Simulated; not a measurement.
# The vacancy V_Br (site 1) in BaBr2 (Pnma) at charge +1

How does the lattice of BaBr2 (Pnma) respond to V_Br (site 1) at charge +1, and which states lie at the filling edge? The model is a cell of 48 host atoms with 1 Br taken out.

Calculated with an electronic-structure code; plane-wave PAW DFT, PBEsol; relaxation and single points of a defect supercell at fixed charge in a uniform background.

## Step 1: Starting point

The cell holds 47 atoms: 16 Ba and 31 Br. Cell: a = 16.301 Å, b = 12.755 Å, c = 9.828 Å, α = 90.0°, β = 90.0°, γ = 50.3°. It derives from BaBr2 (space group Pnma). Nearest the centre at fractional (0.451, 0.625, 0.331): Ba28 at 3.34 Å, Ba7 at 3.36 Å, Ba8 at 3.36 Å, Ba26 at 3.71 Å, Ba4 at 3.71 Å, Br21 at 3.76 Å, Br44 at 3.76 Å, Br16 at 3.81 Å. The cell carries charge +1.

Coordinates:

```xyz
47
Lattice="16.3012 0.0000 0.0000 8.1506 9.8114 0.0000 0.0000 0.0000 9.8277" Properties=species:S:1:pos:R:3 pbc="T T T"
Ba    2.0172    1.2264    8.6716
Ba   10.1678    6.1321    8.6716
Ba    6.1334    3.6793    1.1561
Ba   14.2840    8.5850    1.1561
Ba    6.0925    6.1321    6.0700
Ba    6.0925    1.2264    6.0700
Ba   10.2087    8.5850    3.7578
Ba   10.2087    3.6793    3.7578
Br    8.3780    6.1321    1.6628
Br    8.3780    1.2264    1.6628
Br    7.9232    8.5850    8.1649
Br    7.9232    3.6793    8.1649
Br    4.3027    1.2264    3.2510
Br    3.8479    3.6793    6.5767
Br   11.9985    8.5850    6.5767
Br   11.0605    8.5850    0.6900
Br   11.0605    3.6793    0.6900
Br    5.2407    6.1321    9.1377
Br    5.2407    1.2264    9.1377
Br    6.9852    3.6793    4.2238
Br   15.1358    8.5850    4.2238
Br    1.1654    1.2264    5.6039
Br    9.3160    6.1321    5.6039
Ba   10.1678    1.2264    8.6716
Ba   18.3184    6.1321    8.6716
Ba   14.2840    3.6793    1.1561
Ba   22.4346    8.5850    1.1561
Ba   14.2431    6.1321    6.0700
Ba   14.2431    1.2264    6.0700
Ba   18.3593    8.5850    3.7578
Ba   18.3593    3.6793    3.7578
Br   16.5286    6.1321    1.6628
Br   16.5286    1.2264    1.6628
Br   16.0738    8.5850    8.1649
Br   16.0738    3.6793    8.1649
Br   12.4533    1.2264    3.2510
Br   20.6039    6.1321    3.2510
Br   11.9985    3.6793    6.5767
Br   20.1491    8.5850    6.5767
Br   19.2111    8.5850    0.6900
Br   19.2111    3.6793    0.6900
Br   13.3913    6.1321    9.1377
Br   13.3913    1.2264    9.1377
Br   15.1358    3.6793    4.2238
Br   23.2864    8.5850    4.2238
Br    9.3160    1.2264    5.6039
Br   17.4666    6.1321    5.6039
```

Screening for the image-charge correction: ε∞ = (3.83, 3.85, 3.88), ε0 = (11.31, 10.18, 11.19), computed on the host (DFPT, PBEsol).

The cell's shortest repeat is 9.8 Å.

## Step 2: Relaxation, PBEsol

Each atom starts 0.03 Å or so off its site in a random direction: a symmetric start keeps its symmetry, and would miss off-centre moves and Jahn–Teller distortions. Forces are taken at the zone centre alone. The cell holds 1 electron fewer than the neutral one, with a uniform background that keeps it neutral on the whole.

Contents of qp1.relax/input.yaml:

```yaml
crystal:
  lattice:
    - [8.15060853, 0.0, 0.0]
    - [8.15060853, 9.81140198, 0.0]
    - [0.0, 0.0, 9.82773325]
  atoms:
    - { symbol: Ba, position: [0.12249383, 0.125, 0.88236492] }
    - { symbol: Ba, position: [0.62249383, 0.625, 0.88236492] }
    - { symbol: Ba, position: [0.37750617, 0.375, 0.11763508] }
    - { symbol: Ba, position: [0.87750617, 0.875, 0.11763508] }
    - { symbol: Ba, position: [0.12249383, 0.625, 0.61763508] }
    - { symbol: Ba, position: [0.62249383, 0.125, 0.61763508] }
    - { symbol: Ba, position: [0.37750617, 0.875, 0.38236492] }
    - { symbol: Ba, position: [0.87750617, 0.375, 0.38236492] }
    - { symbol: Br, position: [0.40290231, 0.625, 0.16919966] }
    - { symbol: Br, position: [0.90290231, 0.125, 0.16919966] }
    - { symbol: Br, position: [0.09709769, 0.875, 0.83080034] }
    - { symbol: Br, position: [0.59709769, 0.375, 0.83080034] }
    - { symbol: Br, position: [0.40290231, 0.125, 0.33080034] }
    - { symbol: Br, position: [0.90290231, 0.625, 0.33080034] }
    - { symbol: Br, position: [0.09709769, 0.375, 0.66919966] }
    - { symbol: Br, position: [0.59709769, 0.875, 0.66919966] }
    - { symbol: Br, position: [0.48201341, 0.875, 0.0702132] }
    - { symbol: Br, position: [0.98201341, 0.375, 0.0702132] }
    - { symbol: Br, position: [0.01798659, 0.625, 0.9297868] }
    - { symbol: Br, position: [0.51798659, 0.125, 0.9297868] }
    - { symbol: Br, position: [0.48201341, 0.375, 0.4297868] }
    - { symbol: Br, position: [0.98201341, 0.875, 0.4297868] }
    - { symbol: Br, position: [0.01798659, 0.125, 0.5702132] }
    - { symbol: Br, position: [0.51798659, 0.625, 0.5702132] }
  supercell: [2, 1, 1]
  defects: [{ vacancy: 13 }]
total_charge: 1
basis:
  ecutwfc: 420
  xc_grid: 2
hamiltonian:
  xc: pbesol
kpoints:
  mp_grid: { grid: [1, 1, 1] }
scf:
  occupations: { method: fixed }
  max_iter: 100
output:
  forces: true
  charged_corrections:
    epsilon: [3.83, 3.85, 3.88]
    static_epsilon: [11.31, 10.18, 11.19]
relax:
  f_tol: 0.01
  max_steps: 80
  random_displacement: { amplitude: 0.03, seed: 4628 }
checkpoint:
  write: "../qp1.relax.run"
  compress: false
  write_wavefunctions: true
  write_every: 100000
```

Launch:

```sh
$ dft run input.yaml --threads 4 --pin off --max-ram 6594MiB --backend cpu --events-out ev --progress --plain --runs-dir out
```

Numbers of over 12 decimals in the logs are rounded to 6 here.

Log:

```text
[... repeated set-up lines and file paths are left out, and long positions are rounded to six places ...]
Engine: dft, aarch64-unknown-linux-gnu
Pseudopotentials: kind: paw
Pseudopotential: Ba, paw, valence charge 10, recommended cutoff 420 eV (normal), Ba.paw
Pseudopotential: Br, paw, valence charge 7, recommended cutoff 420 eV (normal), Br.paw
Functional definition: PBEsol
  exchange = pbesol_x
  correlation = pbesol_c
Crystal: 47 atoms, lattice volume = 1571.826 Å³
Basis set: ecut = 420 eV, 30695 PW (Γ), exchange–correlation on 240×180×144 points (8 copies of the dense FFT grid, shifted against one another)
Bands: 235, of which v1, the nominal top of the filled ones, is band 188 counted from 1 (187 counted from 0)
Symmetry: 1 space group operations
k-points: 1
Non-local potential: Ba, projectors of the file, l = 0: 3, l = 1: 2, l = 2: 2, l = 3: 2
Non-local potential: Br, projectors of the file, l = 0: 2, l = 1: 2, l = 2: 2
PAW form: soft (Blöchl's): semilocal exchange-correlation on the pseudo side does not see the compensation charge
PAW frozen core: Ba, regenerated for the run's functional, and the local potential with it (the file was generated under x = pbe(κ = 0.804, μ = 0.219515), c = pbe(β = 0.066725))
PAW frozen core: Br, regenerated for the run's functional, and the local potential with it (the file was generated under x = pbe(κ = 0.804, μ = 0.219515), c = pbe(β = 0.066725))
PAW one-centre angular grid: Ba, 194 points (default); XC on 64 Gauss nodes
PAW one-centre angular grid: Br, 110 points (default); XC on 64 Gauss nodes
Initial density: superposition of atomic densities (neutral atoms scaled as one to the charged cell's electrons: chi_scale 0, normalization atom), corrected by the library's trained network
Initial wavefunctions: pseudopotential atomic-orbital guess
Functional: x = pbesol(κ = 0.804, μ = 0.123457), c = pbesol(β = 0.046)
SCF iter   1: F=—  HF=-178743.588632 eV  |F-HF|=—  |Δ(HF+E_count)|=         —  Δρ=1.90e-3  dr2=1.52e-1  ethr=1.77e-3  ⟨swp⟩=19.0  Hψ=1111  notcnv=0  defer=44
preconditioner: auto → Resta (q_TF=auto, 2.150 Å⁻¹)  ε∞=3.1  [insulator: Δε(μ)=3.093 eV  Ē_g=11.918 eV  n_scr=268 (ndim 8)  ℏωp=17.4 eV  f_vac=0.014  ε∞_Penn≈3.1]
SCF iter   2: F=—  HF=-178743.563017 eV  |F-HF|=—  |Δ(HF+E_count)|=   2.56e-2  Δρ=1.02e-3  dr2=4.14e-2  ethr=4.04e-5  ⟨swp⟩=5.0  Hψ=407  notcnv=0  defer=45
SCF iter   3: F=—  HF=-178743.566873 eV  |F-HF|=—  |Δ(HF+E_count)|=   3.86e-3  Δρ=2.67e-4  dr2=3.97e-3  ethr=1.10e-5  ⟨swp⟩=5.0  Hψ=342  notcnv=0  defer=45
SCF iter   4: F=—  HF=-178743.571398 eV  |F-HF|=—  |Δ(HF+E_count)|=   4.52e-3  Δρ=1.11e-4  dr2=5.46e-4  ethr=1.06e-6  ⟨swp⟩=5.0  Hψ=340  notcnv=0  defer=45
SCF iter   5: F=—  HF=-178743.573216 eV  |F-HF|=—  |Δ(HF+E_count)|=   1.82e-3  Δρ=3.38e-5  dr2=5.44e-5  ethr=1.45e-7  ⟨swp⟩=5.0  Hψ=408  notcnv=0  defer=45
SCF iter   6: F=—  HF=-178743.573457 eV  |F-HF|=—  |Δ(HF+E_count)|=   2.41e-4  Δρ=8.09e-6  dr2=1.68e-6  ethr=6.65e-10  ⟨swp⟩=4.0  Hψ=1015  notcnv=0
SCF iter   7: F=-178743.573464 eV  HF=-178743.573464 eV  |F-HF|=4.56e-7  |Δ(HF+E_count)|=   6.61e-6  Δρ=2.45e-6  dr2=1.82e-7  ethr=4.47e-10  ⟨swp⟩=3.0  Hψ=794  notcnv=0
SCF 1 converged in 7 iterations: F = -178743.573464 eV  dr2 = 1.82e-7
  greatest PAW one-centre occupation: 0.954 electrons in one spin orbital (limit 2), on the Ba atom at site 3 (counted from 0), in its partial waves of l = 0
relax step   1: F+E_penalty+E_count = -178743.57346436 eV  Δ(F+E_penalty+E_count) = +0.000e0 eV  max|allowed force component| = 6.316e-1 eV/Å  Δτ_max = 0.0000 Å  (7 SCF iters, dr2 threshold 2.50e-6 eV, accepted)
[... the SCF cycles and remarks between the steps are left out from here to the last step ...]
relax step   2: F+E_penalty+E_count = -178744.10871771 eV  Δ(F+E_penalty+E_count) = -5.353e-1 eV  max|allowed force component| = 1.975e-1 eV/Å  Δτ_max = 0.1950 Å  (6 SCF iters, dr2 threshold 2.49e-5 eV, accepted)
relax step   3: F+E_penalty+E_count = -178744.30448437 eV  Δ(F+E_penalty+E_count) = -1.958e-1 eV  max|allowed force component| = 1.580e-1 eV/Å  Δτ_max = 0.2000 Å  (7 SCF iters, dr2 threshold 2.44e-6 eV, accepted)
relax step   4: F+E_penalty+E_count = -178744.32889365 eV  Δ(F+E_penalty+E_count) = -2.441e-2 eV  max|allowed force component| = 3.085e-2 eV/Å  Δτ_max = 0.0574 Å  (5 SCF iters, dr2 threshold 2.44e-6 eV, accepted)
SCF iter   1: F=—  HF=-178744.332710 eV  |F-HF|=—  |Δ(HF+E_count)|=         —  Δρ=4.54e-4  dr2=8.16e-3  ethr=1.80e-5  ⟨swp⟩=7.0  Hψ=587  notcnv=0  defer=45
SCF iter   2: F=—  HF=-178744.330583 eV  |F-HF|=—  |Δ(HF+E_count)|=   2.13e-3  Δρ=2.07e-4  dr2=1.37e-3  ethr=2.17e-6  ⟨swp⟩=2.0  Hψ=370  notcnv=0  defer=45
SCF iter   3: F=—  HF=-178744.330229 eV  |F-HF|=—  |Δ(HF+E_count)|=   3.54e-4  Δρ=4.56e-5  dr2=4.23e-5  ethr=3.64e-7  ⟨swp⟩=2.0  Hψ=333  notcnv=0  defer=45
SCF iter   4: F=—  HF=-178744.330736 eV  |F-HF|=—  |Δ(HF+E_count)|=   5.07e-4  Δρ=7.53e-6  dr2=1.80e-6  ethr=1.13e-8  ⟨swp⟩=2.0  Hψ=358  notcnv=0  defer=45
SCF iter   5: F=—  HF=-178744.330738 eV  |F-HF|=—  |Δ(HF+E_count)|=   2.16e-6  Δρ=2.17e-6  dr2=2.02e-7  ethr=4.79e-10  ⟨swp⟩=2.0  Hψ=380  notcnv=0  defer=45
SCF iter   6: F=-178744.330738 eV  HF=-178744.330738 eV  |F-HF|=6.06e-8  |Δ(HF+E_count)|=   4.22e-7  Δρ=6.48e-7  dr2=2.54e-8  ethr=2.66e-11  ⟨swp⟩=5.0  Hψ=826  notcnv=0
SCF 5 converged in 6 iterations: F = -178744.330738 eV  dr2 = 2.54e-8
relax step   5: F+E_penalty+E_count = -178744.33073823 eV  Δ(F+E_penalty+E_count) = -1.845e-3 eV  max|allowed force component| = 5.620e-3 eV/Å  Δτ_max = 0.0196 Å  (6 SCF iters, accepted)
NSCF: frozen V_eff on 1 k-points
the band table was solved once a step of the walk had ended and its energy, with any forces and stress, was formed, with the checks that follow a solve (1267 applications of the Hamiltonian). They found nothing against the state; [...]
SCF converged after 6 iterations
Free energy (F): -178744.330738 eV
Harris-Foulkes:  -178744.330738 eV  (|F-HF|=6.06e-8)
Internal energy: -178744.330738 eV  (E = F + TS)
E sigma→0 (E₀):  -178744.330738 eV
Fermi energy:    4.273840 eV
--- Per-component energies (eV) ---
  E_band       = -1283.659535
  E_kinetic    = 6848.957686
  E_local      = -11163.025938  (includes V_loc(G=0)·N_el)
  E_nonlocal   = 3117.696918
  E_hartree    = 3138.524985
  E_xc         = -10797.024829
  E_vxc        = -5413.816530  (∫ρ·V_xc dr)
  E_paw        = -150532.941708  (= ΣΔE_a)
  E_vpaw       = -950.525569  (= ΣTr[D̂ρ^β])
  E_aug_tail   = -0.000035  (compensation charges beyond the density's cutoff)
  E_ewald      = -19361.801128
  E_core_change = 5.283310  (= ΣΔE_core)
  E_smearing   = -0.000000  (= −TS)
  E_closure    = 0.000000  (closes the sum)
  E_deformation_potential = 12.578435  (in the stress; not in F)
  Σ components = -178744.330738   (vs F -178744.330738, Δ=0.00e0)
--- Forces (eV/Å), atoms counted from 1 ---
  atom   1  Ba     0.00010422    -0.00562038     0.00010693
  atom   2  Ba    -0.00393172    -0.00001217     0.00160691
  [... 1 atom left out ...]
  atom   4  Ba    -0.00321998     0.00076028    -0.00115572
  [... 2 atoms left out ...]
  atom   7  Ba     0.00245767    -0.00007719     0.00190609
  atom   8  Ba     0.00192573    -0.00009808     0.00217815
  [... 7 atoms left out ...]
  atom  16  Br     0.00097213     0.00211043    -0.00025706
  atom  17  Br     0.00097080    -0.00227002     0.00010144
  [... 3 atoms left out ...]
  atom  21  Br    -0.00031317    -0.00165752    -0.00077866
  [... 1 atom left out ...]
  atom  23  Br     0.00083174    -0.00010077    -0.00179172
  [... 2 atoms left out ...]
  atom  26  Ba    -0.00355817    -0.00027819    -0.00120614
  [... 1 atom left out ...]
  atom  28  Ba    -0.00022639    -0.00018478    -0.00148819
  [... 15 atoms left out ...]
  atom  44  Br    -0.00037970     0.00153315    -0.00107475
  [... 3 atoms left out ...]
  max |Σ_I F_I| component: 3.00e-5 eV/Å
--- Charged-cell corrections in eV (Makov–Payne, q = +1.000 e, ε = [11.310, 10.180, 11.190]) ---
  F (periodic)     = -178744.330738  (uncorrected; the corrections below are reported, never added to it)
  E_corr1          = +0.157883  (monopole, q²α_M/2ε̄L, of the cell on which ε is isotropic)
  F Makov-Payne    = -178744.172856  (F + E_corr1; no measured alignment; for a localised charge, not one spread in a band: unchecked)
  no potential alignment in this run, which stands beside a crystal: run the host's input off dft write-host-input, and read the two finished runs by dft place-levels (neither reads a slab, a wire or a sheet, whose cell leaves a vacuum)
--- Band table (eV) ---
  k-point 0: bands = ["-21.5008", "-21.4792", "-21.4778", "-21.4573", [... 227 left out ...] "10.5007", "10.5657", "10.5860", "10.6135"]
--- Relaxed structure (5 steps of the walk, 5 accepted, 0 SCFs on fresh bases) ---
  F+E_penalty+E_count = -178744.33073823 eV   max|allowed force component| = 5.620e-3 eV/Å
  atoms:
    - { symbol: Ba, position: [0.069094, 0.116900, 0.885755] }
    - { symbol: Ba, position: [0.312869, 0.624563, 0.882438] }
    [... 1 atom left out ...]
    - { symbol: Ba, position: [0.440018, 0.886100, 0.105867] }
    [... 2 atoms left out ...]
    - { symbol: Ba, position: [0.169333, 0.894623, 0.388629] }
    - { symbol: Ba, position: [0.439449, 0.354428, 0.388682] }
    [... 7 atoms left out ...]
    - { symbol: Br, position: [0.251479, 0.866355, 0.087368] }
    - { symbol: Br, position: [0.493260, 0.382754, 0.087401] }
    [... 3 atoms left out ...]
    - { symbol: Br, position: [0.489063, 0.852263, 0.422529] }
    [... 1 atom left out ...]
    - { symbol: Br, position: [0.264699, 0.624539, 0.558351] }
    [... 2 atoms left out ...]
    - { symbol: Ba, position: [0.701599, 0.362927, 0.105898] }
    [... 1 atom left out ...]
    - { symbol: Ba, position: [0.572909, 0.624532, 0.650124] }
    [... 15 atoms left out ...]
    - { symbol: Br, position: [0.716804, 0.396772, 0.422568] }
    [... 3 atoms left out ...]
```

Run time: 49 s. Hardware: 4 threads of Arm Neoverse V1, shared host; peak memory 1.6 GiB.

The steps of the relaxation:

```
step  energy less that of the first step (eV)  largest force component (eV/Å)
   1                                   0.0000                          0.6316
   2                                  -0.5353                          0.1975
   3                                  -0.7310                          0.1580
   4                                  -0.7554                          0.0309
   5                                  -0.7573                          0.0056
```

The atoms that moved most (Å, from the sites as typed, ahead of the random displacement, the mean shift of all atoms taken out):

```
atom      dx      dy      dz  length
Ba28   0.187   0.000   0.325   0.375
Br21  -0.216  -0.218  -0.066   0.315
Br44  -0.216   0.218  -0.066   0.314
 Ba8  -0.156  -0.197   0.067   0.260
 Ba7  -0.156   0.197   0.067   0.260
Br17   0.101   0.081   0.174   0.217
Br16   0.101  -0.080   0.174   0.216
 Ba4   0.112   0.113  -0.110   0.194
```

The largest force component ends at 0.0056 eV/Å, within the tolerance of 0.01 eV/Å. The energy fell by 0.76 eV, counted from the randomly displaced start.

Neighbours of the ideal centre at the end:

```
atom  distance (Å)
Br21         3.444
Br44         3.450
Br16         3.606
Br17         3.611
 Ba7         3.618
 Ba8         3.624
Ba28         3.709
Br23         3.780
```

[end of part 1 of 3]

[Logs are printed without paths, hosts, clocks, repeated set-up lines and the standing remarks that a program may print on its own settings, such as how far it seeks lower states.]

[Hosts, paths, dates, database ids (printed as entryN), source tags and the programs' standing remarks are cut or masked in the printed files.]

[A defect's name tells the site on which it was built; relaxed atoms can leave that site.]

[For some hosts the program warned that the k-mesh of the response run may be too coarse for force constants and the static dielectric constant; such warnings are not shown here.]
